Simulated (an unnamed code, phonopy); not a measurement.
## CdTe (F-43m): a volume series of phonon spectra

The structure is cubic, space group F-43m (No. 216). Conventional cell: a = 6.409 Å, b = 6.409 Å, c = 6.409 Å, α = 90.00°, β = 90.00°, γ = 90.00°. Nearest to Cd lie 4 Te at 2.78 Å. Nearest to Te lie 4 Cd at 2.78 Å. Farther neighbours and most contacts between anions are not listed.

```xyz
2
Lattice="0.0000 3.2043 3.2043 3.2043 0.0000 3.2043 3.2043 3.2043 0.0000" Properties=species:S:1:pos:R:3 pbc="T T T"
Cd    0.0000    0.0000    0.0000
Te    1.6022    1.6022    1.6022
```

```
method                                 : DFT LDA, scalar-relativistic, plane waves, PAW
program                                : the unnamed code and phonopy 4.10.0
settings of one run                    : cutoff 420 eV, 8×8×8 k-mesh, fixed occupations, 4×4×4 q-mesh
cost                                   : 14 runs, 19 min in all on 4 threads of Arm Neoverse V2, shared host (the runs of this entry)
notes                                  : The database entry behind the starting cell differs from later determinations by our own check (an axis about 1.1 % short against later determinations). In doubt: the program warns that the response may not be converged on this k-mesh (unnamed code), which bears on the force constants and all frequencies. The program’s warnings: field response mesh resolution and phonon interpolation lacks quadrupole term. The log warns that the k-mesh is coarse for the response calculation and asks for a check on a denser one.
volume expansion coefficient at 300 K  : 15.43 1e-6/K
isothermal bulk modulus at 300 K       : 42.73 GPa
C_P at 300 K                           : 24.40 J/mol-atom/K
Grüneisen parameter at 300 K           : 0.54
mean mode Grüneisen parameter at 300 K : 0.503
```

Near room temperature CdTe expands by 15.4 × 10⁻⁶/K in volume by LDA, with C_P = 24.4 J/(mol K) per mole of atoms and B_T = 42.7 GPa. C_P at room temperature is 98 % of the classical 3R an atom.

[Logs are printed without paths, hosts, clocks, repeated set-up lines and the standing remarks that a program may print on its own settings, such as how far it seeks lower states.]

[Hosts, paths, dates, database ids (printed as entryN), source tags and the programs' standing remarks are cut or masked in the printed files.]

[A step with changed settings may run another functional than the one named; its input shows which.]
